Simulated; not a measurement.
# Which sheets distort? 8 supercells, from T-MoS2 to T-TaS2

Dichalcogenide sheets were put in supercells, rattled and relaxed. In which does a periodic distortion survive, and what happens at the Fermi level?

All values are computed with an electronic-structure code, plane waves, no spin–orbit coupling or Hubbard term, on typed lattices. The plain cell wasn't relaxed and has another k-mesh, so the two DOS columns compare only roughly.

| sheet | units in the cell | functional | largest move off the lattice (Å) | DOS at E_F, plain (states/eV a unit) | DOS at E_F, supercell (states/eV a unit) | gap by band count (eV) |
| --- | --- | --- | --- | --- | --- | --- |
| T-MoS2 | 7 | PBEsol | 0.40 | 1.18 | 0.00 | 0.26 |
| T-TiS2 | 4 | PBE | 0.08 | 0.41 | 0.00 | 0.27 |
| T-TiSe2 | 2 | LDA | 0.05 | 0.91 | 0.66 | - |
| T-NbTe2 | 2 | PBE | 0.00 | 3.66 | 2.64 | - |
| T-VSe2 | 4 | PBE | 0.00 | 1.47 | 1.45 | - |
| T-TiTe2 | 4 | LDA | 0.00 | 1.50 | 1.21 | - |
| T-VSe2 | 3 | PBEsol | 0.00 | 1.48 | 1.61 | - |
| T-TaS2 | 4 | PBE | 0.00 | 1.09 | 1.44 | - |

A distortion of 0.02 Å or more survives in 3 of 8 cells. In 2 of these the DOS at the Fermi level falls by a quarter or more, which is how such a wave gains band energy: states near the Fermi level are pushed below it. T-TiS2 is not counted, since the plain sheet has a gap by band count and its DOS at the Fermi level comes from smearing. A cell can only hold waves whose period fits it, so an undistorted result doesn't rule out another period.

One random start a cell; smearing acts as a temperature and weakens weak waves.

Wall times in the study that this comes from, which may hold more runs than are used here (cutoff 420 eV), on shared hosts:

| run | level | formula | atoms | k-mesh | hardware | wall time |
| --- | --- | --- | --- | --- | --- | --- |
| SCF, bands and DOS | PBEsol | MoS2 | 3 | 24×24×1 | 8 threads of Arm Neoverse V1 | 3.4 s |
| relaxation of atoms | PBEsol | MoS2 | 21 | 6×6×1 | 8 threads of Arm Neoverse V1 | 9.5 min |
| SCF, states at listed k-points, fields at the nuclei and DOS | PBEsol | MoS2 | 21 | 6×6×1 | 8 threads of Arm Neoverse V1 | 4 min |
| SCF, bands and DOS | PBE | TiS2 | 3 | 18×18×1 | 4 threads of Arm Neoverse N1 | 8.9 s |
| relaxation of atoms | PBE | TiS2 | 12 | 6×6×1 | 4 threads of Arm Neoverse N1 | 5.8 min |
| SCF, states at listed k-points, fields at the nuclei and DOS | PBE | TiS2 | 12 | 12×12×1 | 4 threads of Arm Neoverse N1 | 4.7 min |
| SCF, bands and DOS | LDA | TiSe2 | 3 | 18×18×1 | 4 threads of Arm Neoverse V2 | 5.7 s |
| relaxation of atoms | LDA | TiSe2 | 6 | 6×10×1 | 4 threads of Arm Neoverse V2 | 64 s |
| SCF, states at listed k-points, fields at the nuclei and DOS | LDA | TiSe2 | 6 | 8×12×1 | 4 threads of Arm Neoverse V2 | 18 s |
| SCF, bands and DOS | PBE | NbTe2 | 3 | 18×18×1 | 4 threads of Arm Neoverse V1 | 8 s |
| relaxation of atoms | PBE | NbTe2 | 6 | 6×10×1 | 4 threads of Arm Neoverse V1 | 67 s |
| SCF, states at listed k-points, fields at the nuclei and DOS | PBE | NbTe2 | 6 | 8×12×1 | 4 threads of Arm Neoverse V1 | 75 s |
| SCF, bands and DOS | PBE, spin-polarised | VSe2 | 3 | 18×18×1 | 8 threads of Arm Neoverse V1 | 7.1 s |
| relaxation of atoms | PBE, spin-polarised | VSe2 | 12 | 6×6×1 | 8 threads of Arm Neoverse V1 | 4 min |
| SCF, states at listed k-points, fields at the nuclei and DOS | PBE, spin-polarised | VSe2 | 12 | 12×12×1 | 8 threads of Arm Neoverse V1 | 7.1 min |
| SCF, bands and DOS | LDA | TiTe2 | 3 | 18×18×1 | 8 threads of Arm Neoverse V2 | 4.1 s |
| relaxation of atoms | LDA | TiTe2 | 12 | 6×6×1 | 8 threads of Arm Neoverse V2 | 86 s |
| SCF, states at listed k-points and DOS | LDA | TiTe2 | 12 | 6×6×1 | 8 threads of Arm Neoverse V2 | 96 s |
| SCF, bands and DOS | PBEsol, spin-polarised | VSe2 | 3 | 18×18×1 | 4 threads of Arm Neoverse V1 | 14 s |
| relaxation of atoms | PBEsol, spin-polarised | VSe2 | 9 | 6×6×1 | 4 threads of Arm Neoverse V1 | 3.9 min |
| SCF, states at listed k-points and DOS | PBEsol, spin-polarised | VSe2 | 9 | 12×12×1 | 4 threads of Arm Neoverse V1 | 8.3 min |
| SCF, bands and DOS | PBE | TaS2 | 3 | 18×18×1 | 4 threads of Arm Neoverse V2 | 3.7 s |
| relaxation of atoms | PBE | TaS2 | 12 | 6×6×1 | 4 threads of Arm Neoverse V2 | 77 s |
| SCF, states at listed k-points, fields at the nuclei and DOS | PBE | TaS2 | 12 | 12×12×1 | 4 threads of Arm Neoverse V2 | 30 s |
